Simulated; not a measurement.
## Polarisability and absorbance of two-dimensional SiSe2 (model structure)

A sheet has no bulk dielectric constant, so the results for SiSe2 (model structure) are given per area. The structure is a model built here, which may or may not match a known phase.

Program: an electronic-structure code. Level of theory: DFT, PBE, plane-wave PAW, default files, scalar-relativistic, independent-particle optical response without local fields. Results are calculated unless marked as measured.

## Step 1: Starting point

The cell holds 3 atoms: 2 Se and 1 Si. Its edges and angles: a = 3.558 Å, b = 3.558 Å, c = 29.505 Å, α = 90.0°, β = 90.0°, γ = 120.0°. All Sn replaced by Si in a single layer of SnSe2. Vacuum lies along c. The height across the vacuum is the one that the program set for its solve, not the one typed.

As a file:

```cif
data_structure
_symmetry_space_group_name_H-M 'P 1'
_symmetry_Int_Tables_number 1
_cell_length_a 3.5576
_cell_length_b 3.5576
_cell_length_c 29.5051
_cell_angle_alpha 90.000
_cell_angle_beta 90.000
_cell_angle_gamma 120.000
_cell_volume 323.40
loop_
_atom_site_label
_atom_site_type_symbol
_atom_site_fract_x
_atom_site_fract_y
_atom_site_fract_z
_atom_site_occupancy
Se1 Se 0.33333 0.66667 0.27458 1
Se2 Se 0.66667 0.33333 0.37126 1
Si3 Si 0.00000 0.00000 0.32292 1
```

## Step 2: Relaxation

Spectra hang on bond lengths, so the cell is first brought to its minimum.

This step: DFT, PBE, plane-wave PAW, default files, scalar-relativistic, relaxation.

Input file input.yaml:

```yaml
crystal:
  lattice:
    - [3.55760369, 0.0, 0.0]
    - [-1.77880185, 3.08097517, 0.0]
    - [0.0, 0.0, 19.055728]
  atoms:
    - { symbol: Se, position: [0.33333333, 0.66666667, 0.42515242] }
    - { symbol: Se, position: [0.66666667, 0.33333333, 0.57484758] }
    - { symbol: Si, position: [0.0, 0.0, 0.5] }
  periodic: [true, true, false]
kpoints:
  mp_grid: { grid: [7, 7, 1] }
scf:
  occupations: { method: fermi_dirac, width: 0.05 }
hamiltonian:
  xc: pbe
  pseudopotentials: { kind: paw }
output:
  forces: true
  stress: true
relax:
  f_tol: 0.02
  max_steps: 50
  cell: {}
```

On the command line:

```console
$ dft run input.yaml --threads 4 --pin off --max-ram 8192MiB --backend cpu --events-out ev --progress --plain --runs-dir out
```

Numbers of over 12 decimals in the logs are rounded to 6 here.

What it wrote:

```text
Warning: crystal.periodic: the lattice vector that does not repeat stood 0.000° off the slab's normal, 19.056 Å along it as the deck builds it. The run solves the slab on a vector along the normal, 29.505 Å long, with every atom where it was (on the deck's vector they left 16.20 Å outside them, and the widest stretch free of ions among them is 1.43 Å). A fractional position that the run reports is one of the run's ce [...]
crystal.periodic: the lattice vector that does not repeat stood 0.000° off the slab's normal, 19.056 Å along it as the deck builds it. The run solves the slab on a vector along the normal, 29.505 Å long, with every atom where it was (on the deck's vector they left 16.20 Å outside them, and the widest stretch free of ions among them is 1.43 Å). A fractional position that the run reports is one of the run's cell, which [...]
Engine: dft, x86_64-unknown-linux-gnu
Pseudopotentials: kind: paw
Pseudopotential: Se, paw, valence charge 16, recommended cutoff 420 eV (normal), Se.paw
Pseudopotential: Si, paw, valence charge 4, recommended cutoff 420 eV (normal), Si.paw
Functional definition: PBE
  parameter kappa = 0.804
  parameter beta = 0.066725
  exchange = pbe_x(kappa = kappa, mu = beta*pi^2/3)
  correlation = pbe_c(beta = beta)
Crystal: 3 atoms, lattice volume = 323.402 Å³
Basis set: ecut = 420 eV, 6273 PW (Γ), exchange–correlation on 48×48×400 points (8 copies of the dense FFT grid, shifted against one another)
Bands: 22, of which v1, the nominal top of the filled ones, is band 18 counted from 1 (17 counted from 0)
Symmetry: 12 space group operations
Space group: P-3m1 (ITA 164), of the structure as read, at distance tolerance 6.9e-5 Å
k-points: 8 of 49
Non-local potential: Se, projectors of the file, l = 0: 2, l = 1: 2, l = 2: 3, l = 3: 1
Non-local potential: Si, projectors of the file, l = 0: 2, l = 1: 2, l = 2: 2
PAW form: soft (Blöchl's): semilocal exchange-correlation on the pseudo side does not see the compensation charge
PAW one-centre angular grid: Se, 590 points (default); XC on 64 Gauss nodes
PAW one-centre angular grid: Si, 110 points (default); XC on 64 Gauss nodes
Initial density: superposition of atomic densities (neutral atoms: chi_scale 0, normalization atom), corrected by the library's trained network
Initial wavefunctions: pseudopotential atomic-orbital guess
Functional: x = pbe(κ = 0.804, μ = 0.219515), c = pbe(β = 0.066725)
SCF iter   1: F=—  HF=-11574.943959 eV  |F-HF|=—  |Δ(HF+E_count)|=         —  Δρ=8.87e-4  dr2=5.23e-3  ethr=1.77e-3  ⟨swp⟩=12.1  Hψ=1224  notcnv=0
preconditioner: auto → none  [insulator: Δε(μ)=0.674 eV  Ē_g=9.862 eV  σ=0.050 eV  W_gap=1.00  n_scr=16 (ndim 8)  ℏωp=8.3 eV  f_vac=0.773  D(μ)=0.01/eV (n_scr^D=0)  ε∞_Penn≈1.7]
SCF iter   2: F=—  HF=-11574.941863 eV  |F-HF|=—  |Δ(HF+E_count)|=   2.10e-3  Δρ=5.63e-4  dr2=2.67e-3  ethr=1.45e-5  ⟨swp⟩=3.9  Hψ=422  notcnv=0
SCF iter   3: F=—  HF=-11574.941703 eV  |F-HF|=—  |Δ(HF+E_count)|=   1.61e-4  Δρ=2.95e-4  dr2=3.26e-4  ethr=7.41e-6  ⟨swp⟩=2.8  Hψ=278  notcnv=0
SCF iter   4: F=—  HF=-11574.942100 eV  |F-HF|=—  |Δ(HF+E_count)|=   3.97e-4  Δρ=1.14e-4  dr2=3.12e-5  ethr=9.04e-7  ⟨swp⟩=3.0  Hψ=284  notcnv=0
SCF iter   5: F=—  HF=-11574.942139 eV  |F-HF|=—  |Δ(HF+E_count)|=   3.87e-5  Δρ=3.13e-5  dr2=1.95e-6  ethr=8.66e-8  ⟨swp⟩=3.4  Hψ=288  notcnv=0
SCF iter   6: F=—  HF=-11574.942145 eV  |F-HF|=—  |Δ(HF+E_count)|=   5.80e-6  Δρ=4.51e-6  dr2=1.22e-7  ethr=5.41e-9  ⟨swp⟩=3.1  Hψ=318  notcnv=0
SCF iter   7: F=-11574.942145 eV  HF=-11574.942145 eV  |F-HF|=2.16e-9  |Δ(HF+E_count)|=   3.60e-8  Δρ=1.53e-6  dr2=1.10e-8  ethr=2.78e-10  ⟨swp⟩=6.4  Hψ=761  notcnv=0
SCF 1 converged in 7 iterations: F = -11574.942145 eV  dr2 = 1.10e-8
  greatest PAW one-centre occupation: 1.000 electrons in one spin orbital (limit 2), on the Se atom at site 1 (counted from 0), in its partial waves of l = 2
relax step   1: F+E_penalty+E_count = -11574.94214466 eV  Δ(F+E_penalty+E_count) = +0.000e0 eV  max|allowed force component| = 1.087e-2 eV/Å  Δτ_max = 0.0000 Å  P = -1.468 N/m  Ω = 323.402 Å³  fix = [c, alpha, beta]  reactions: c -0.000 N/m  (7 SCF iters, dr2 threshold 1.00e-7 eV, accepted)
Crystal: 3 atoms, lattice volume = 313.862 Å³
Basis set: ecut = 420 eV, 6141 PW (Γ), exchange–correlation on 48×48×400 points (8 copies of the dense FFT grid, shifted against one another)
Initial density: handed on by an earlier stage of this run
Initial wavefunctions: those handed on with the density
iter 1 solved again at ethr=1.24e-5 eV; its pass at ethr=3.10e-3 eV (dr2=4.46e-3 eV) is discarded
SCF iter   1: F=—  HF=-11574.951900 eV  |F-HF|=—  |Δ(HF+E_count)|=         —  Δρ=9.77e-4  dr2=5.04e-3  ethr=1.24e-5  ⟨swp⟩=3.0  Hψ=1298  notcnv=0
preconditioner: auto → none  [insulator: Δε(μ)=0.556 eV  Ē_g=9.932 eV  σ=0.050 eV  W_gap=0.99  n_scr=16 (ndim 8)  ℏωp=8.4 eV  f_vac=0.769  D(μ)=0.04/eV (n_scr^D=0)  ε∞_Penn≈1.7]
SCF iter   2: F=—  HF=-11574.950551 eV  |F-HF|=—  |Δ(HF+E_count)|=   1.35e-3  Δρ=5.09e-4  dr2=1.78e-3  ethr=1.24e-5  ⟨swp⟩=3.0  Hψ=305  notcnv=0
SCF iter   3: F=—  HF=-11574.950307 eV  |F-HF|=—  |Δ(HF+E_count)|=   2.44e-4  Δρ=2.54e-4  dr2=6.59e-4  ethr=4.94e-6  ⟨swp⟩=3.0  Hψ=283  notcnv=0
SCF iter   4: F=—  HF=-11574.950159 eV  |F-HF|=—  |Δ(HF+E_count)|=   1.47e-4  Δρ=7.70e-5  dr2=1.03e-5  ethr=1.83e-6  ⟨swp⟩=3.0  Hψ=260  notcnv=0
SCF iter   5: F=—  HF=-11574.950149 eV  |F-HF|=—  |Δ(HF+E_count)|=   1.04e-5  Δρ=2.37e-5  dr2=2.03e-6  ethr=2.87e-8  ⟨swp⟩=3.2  Hψ=307  notcnv=0
SCF iter   6: F=-11574.950149 eV  HF=-11574.950149 eV  |F-HF|=1.18e-8  |Δ(HF+E_count)|=   5.89e-8  Δρ=2.83e-6  dr2=1.07e-8  ethr=8.33e-10  ⟨swp⟩=5.0  Hψ=968  notcnv=0
SCF 2 converged in 6 iterations: F = -11574.950149 eV  dr2 = 1.07e-8
relax step   2: F+E_penalty+E_count = -11574.95014917 eV  Δ(F+E_penalty+E_count) = -8.005e-3 eV  max|allowed force component| = 2.705e-1 eV/Å  Δτ_max = 0.0311 Å  P = -0.113 N/m  Ω = 313.862 Å³  energy of the carried Pulay correction = +1.458e-4 eV  fix = [c, alpha, beta]  reactions: c -0.000 N/m  (6 SCF iters, dr2 threshold 3.00e-7 eV, accepted)
Crystal: 3 atoms, lattice volume = 308.798 Å³
Basis set: ecut = 420 eV, 6009 PW (Γ), exchange–correlation on 48×48×400 points (8 copies of the dense FFT grid, shifted against one another)
iter 1 solved again at ethr=2.39e-5 eV; its pass at ethr=3.10e-3 eV (dr2=8.60e-3 eV) is discarded
SCF iter   1: F=—  HF=-11574.927781 eV  |F-HF|=—  |Δ(HF+E_count)|=         —  Δρ=1.72e-3  dr2=1.01e-2  ethr=2.39e-5  ⟨swp⟩=3.4  Hψ=1294  notcnv=0
preconditioner: auto → none  [insulator: Δε(μ)=0.672 eV  Ē_g=10.214 eV  σ=0.050 eV  W_gap=1.00  n_scr=16 (ndim 8)  ℏωp=8.5 eV  f_vac=0.773  D(μ)=0.01/eV (n_scr^D=0)  ε∞_Penn≈1.7]
SCF iter   2: F=—  HF=-11574.925846 eV  |F-HF|=—  |Δ(HF+E_count)|=   1.93e-3  Δρ=7.28e-4  dr2=3.19e-3  ethr=2.39e-5  ⟨swp⟩=2.2  Hψ=263  notcnv=0
SCF iter   3: F=—  HF=-11574.925467 eV  |F-HF|=—  |Δ(HF+E_count)|=   3.79e-4  Δρ=4.50e-4  dr2=1.28e-3  ethr=8.86e-6  ⟨swp⟩=3.5  Hψ=313  notcnv=0
SCF iter   4: F=—  HF=-11574.925250 eV  |F-HF|=—  |Δ(HF+E_count)|=   2.18e-4  Δρ=1.07e-4  dr2=1.91e-5  ethr=3.56e-6  ⟨swp⟩=2.2  Hψ=241  notcnv=0
SCF iter   5: F=—  HF=-11574.925200 eV  |F-HF|=—  |Δ(HF+E_count)|=   5.00e-5  Δρ=1.64e-5  dr2=2.10e-6  ethr=5.31e-8  ⟨swp⟩=4.2  Hψ=409  notcnv=0
SCF iter   6: F=-11574.925199 eV  HF=-11574.925199 eV  |F-HF|=2.12e-9  |Δ(HF+E_count)|=   3.72e-7  Δρ=2.74e-6  dr2=2.10e-8  ethr=8.33e-10  ⟨swp⟩=7.8  Hψ=781  notcnv=0
SCF 3 converged in 6 iterations: F = -11574.925199 eV  dr2 = 2.10e-8
relax step   3: F+E_penalty+E_count = -11574.92519932 eV  Δ(F+E_penalty+E_count) = +2.495e-2 eV  max|allowed force component| = 5.774e-1 eV/Å  Δτ_max = 0.0566 Å  P = +1.844 N/m  Ω = 308.798 Å³  energy of the carried Pulay correction = +2.249e-4 eV  fix = [c, alpha, beta]  (6 SCF iters, dr2 threshold 3.00e-7 eV, rejected (line search))
[...]
relax step   4: F+E_penalty+E_count = -11574.95593472 eV  Δ(F+E_penalty+E_count) = -5.786e-3 eV  max|allowed force component| = 7.624e-3 eV/Å  Δτ_max = 0.0217 Å  P = -0.064 N/m  Ω = 315.064 Å³  energy of the carried Pulay correction = +1.272e-4 eV  fix = [c, alpha, beta]  reactions: c -0.000 N/m  (9 SCF iters, accepted)
[...]
relax step   5: F+E_penalty+E_count = -11574.95596227 eV  Δ(F+E_penalty+E_count) = -2.754e-5 eV  max|allowed force component| = 3.548e-4 eV/Å  Δτ_max = 0.0003 Å  P = +0.000 N/m  Ω = 314.756 Å³  energy of the carried Pulay correction = +1.319e-4 eV  fix = [c, alpha, beta]  reactions: c +0.000 N/m  (5 SCF iters, dr2 threshold 6.28e-9 eV, accepted)
Initial wavefunctions: pseudopotential atomic-orbital guess (no wavefunctions were taken with the density)
iter 1 solved again at ethr=5.18e-7 eV; its pass at ethr=3.10e-3 eV (dr2=1.87e-4 eV) is discarded
SCF iter   1: F=—  HF=-11574.955871 eV  |F-HF|=—  |Δ(HF+E_count)|=         —  Δρ=6.12e-6  dr2=2.51e-8  ethr=5.18e-7  ⟨swp⟩=5.4  Hψ=1845  notcnv=0
eigensolver tolerance schedule: the retry pair's looser diagonalisation over-reported the residual by 7439.90 of it (diagonalisation noise at an unbounded share of the residual, at the tolerance the schedule requests for it); recorded, not acted on — ethr = c·dr2/N_el stays at c = 1.0e-1
SCF iter   2: F=—  HF=-11574.955839 eV  |F-HF|=—  |Δ(HF+E_count)|=   3.13e-5  Δρ=3.46e-6  dr2=3.41e-8  ethr=6.97e-11  ⟨swp⟩=5.2  Hψ=580  notcnv=0
SCF iter   3: F=—  HF=-11574.955839 eV  |F-HF|=—  |Δ(HF+E_count)|=   1.89e-8  Δρ=2.14e-6  dr2=3.04e-8  ethr=6.97e-11  ⟨swp⟩=3.6  Hψ=322  notcnv=0
SCF iter   4: F=—  HF=-11574.955839 eV  |F-HF|=—  |Δ(HF+E_count)|=   3.03e-9  Δρ=9.07e-7  dr2=4.89e-10  ethr=6.97e-11  ⟨swp⟩=2.1  Hψ=225  notcnv=0
SCF iter   5: F=—  HF=-11574.955839 eV  |F-HF|=—  |Δ(HF+E_count)|=   1.97e-9  Δρ=8.69e-8  dr2=1.52e-11  ethr=1.00e-12  ⟨swp⟩=8.4  Hψ=1239  notcnv=0
SCF iter   6: F=-11574.955839 eV  HF=-11574.955839 eV  |F-HF|=2.55e-11  |Δ(HF+E_count)|=  3.64e-12  Δρ=3.09e-8  dr2=4.24e-12  ethr=1.00e-12  ⟨swp⟩=6.8  Hψ=832  notcnv=0
SCF 6 converged in 6 iterations: F = -11574.955839 eV  dr2 = 4.24e-12
relax step   6: F+E_penalty+E_count = -11574.95583936 eV  Δ(F+E_penalty+E_count) = +1.229e-4 eV  max|allowed force component| = 3.747e-4 eV/Å  Δτ_max = 0.0000 Å  P = -0.000 N/m  Ω = 314.756 Å³  fix = [c, alpha, beta]  reactions: c -0.000 N/m  stress off target by 4.12e-4 N/m on what of the cell is left free  SCF on the basis re-selected at this cell (its energy is not comparable with the rows above)  (6 SCF iters)
basis re-selected at this cell: Δ(F+E_penalty+E_count) = +1.229e-4 eV, ΔP = -0.001 N/m vs the last step (what re-selecting the basis moved, of the pressure what is left beyond the Pulay correction that the steps carried, after the strain that the cell walked since its last selection, with what the two solves' SCF thresholds leave and, on support functions, any second-order correction that the steps lacked; it is no m [...]
SCF converged after 6 iterations
Free energy (F): -11574.955839 eV
Harris-Foulkes:  -11574.955839 eV  (|F-HF|=2.55e-11)
Internal energy: -11574.955458 eV  (E = F + TS)
E sigma→0 (E₀):  -11574.955649 eV
Entropy (-TS):   -0.000382 eV (-0.127 meV/atom)
Fermi energy:    -5.350680 eV
--- Per-component energies (eV) ---
  E_band       = -1233.868463
  E_kinetic    = 279.883190
  E_local      = -67842.482189  (includes V_loc(G=0)·N_el)
  E_nonlocal   = -1167.929673
  E_hartree    = 33652.562607
  E_xc         = -264.391298
  E_vxc        = -244.260501  (∫ρ·V_xc dr)
  E_paw        = -4334.903787  (= ΣΔE_a)
  E_vpaw       = 435.796912  (= ΣTr[D̂ρ^β])
  E_aug_tail   = -0.001209  (compensation charges beyond the density's cutoff)
  E_ewald      = 28102.306901
  E_smearing   = -0.000382  (= −TS)
  E_closure    = -0.000000  (closes the sum)
  Σ components = -11574.955839   (vs F -11574.955839, Δ=0.00e0)
--- Forces (eV/Å), atoms counted from 1 ---
  atom   1  Se    -0.00000000     0.00000000    -0.00037466
  atom   2  Se     0.00000000    -0.00000000     0.00037466
  atom   3  Si     0.00000000     0.00000000     0.00000000
  max |Σ_I F_I| component: 4.63e-18 eV/Å
--- 2D stress c σ (N/m, compression-positive) ---
       -0.000412       0.000000       0.000000
        0.000000      -0.000412       0.000000
        0.000000       0.000000      -0.000000
  P = ½ c Tr σ = -0.0004 N/m
--- Relaxed structure (5 steps of the walk, 4 accepted, 1 SCFs on fresh bases) ---
  F+E_penalty+E_count = -11574.95583936 eV   max|allowed force component| = 3.747e-4 eV/Å   (the final SCF, on the basis selected at the relaxed cell)
  cell:  # Å, volume = 314.7560 Å³
    - [3.509726, 2.8479016265406605e-9, 0]
    - [-1.754863, 3.039511, 0]
    - [0, 0, 29.505101]
  atoms:
    - { symbol: Se, position: [0.333333, 0.666667, 0.274273] }
    - { symbol: Se, position: [0.666667, 0.333333, 0.371573] }
    - { symbol: Si, position: [0, 0, 0.322923] }
```

It took 2.5 s on 4 threads of AMD EPYC 9R45, shared host; peak memory 0.65 GiB.

With the open boundary the program solves in a cell lengthened to 29.5 Å along the normal; volumes below are of that cell.

Relaxation path:

| step | energy less that of the first step (eV) | largest force component (eV/Å) | volume (Å³) |
| --- | --- | --- | --- |
| 1 | 0.0000 | 0.0109 | 323.40 |
| 2 | -0.0080 | 0.2705 | 313.86 |
| 3 | 0.0169 | 0.5774 | 308.80 |
| 4 | -0.0138 | 0.0076 | 315.06 |
| 5 | -0.0138 | 0.0004 | 314.76 |
| 6* | -0.0137 | 0.0004 | 314.76 |

Relaxation steps marked * repeat the geometry before them on a plane-wave basis chosen anew for their cell, so energy and pressure can jump there. Relaxation step 3 was tried and not accepted.

The run keeps the 12 symmetry operations that it works with, so distortions that break them were not tested.

| cell as run | before | after | change |
| --- | --- | --- | --- |
| a (Å) | 3.558 | 3.510 | -1.3 % |
| b (Å) | 3.558 | 3.510 | -1.3 % |

The relaxed structure:

```
Se Si
1.0
     3.50973    0.00000    0.00000
    -1.75486    3.03951    0.00000
     0.00000    0.00000   29.50510
Se Si
2 1
Direct
  0.33333 0.66667 0.27427
  0.66667 0.33333 0.37157
  0.00000 0.00000 0.32292
```

The relaxation ends with a largest force component of 3.8e-4 eV/Å.

[end of part 1 of 2]

[Logs are printed without paths, hosts, clocks, repeated set-up lines and the standing remarks that a program may print on its own settings, such as how far it seeks lower states.]

[Hosts, paths, dates, database ids (printed as entryN), source tags and the programs' standing remarks are cut or masked in the printed files.]
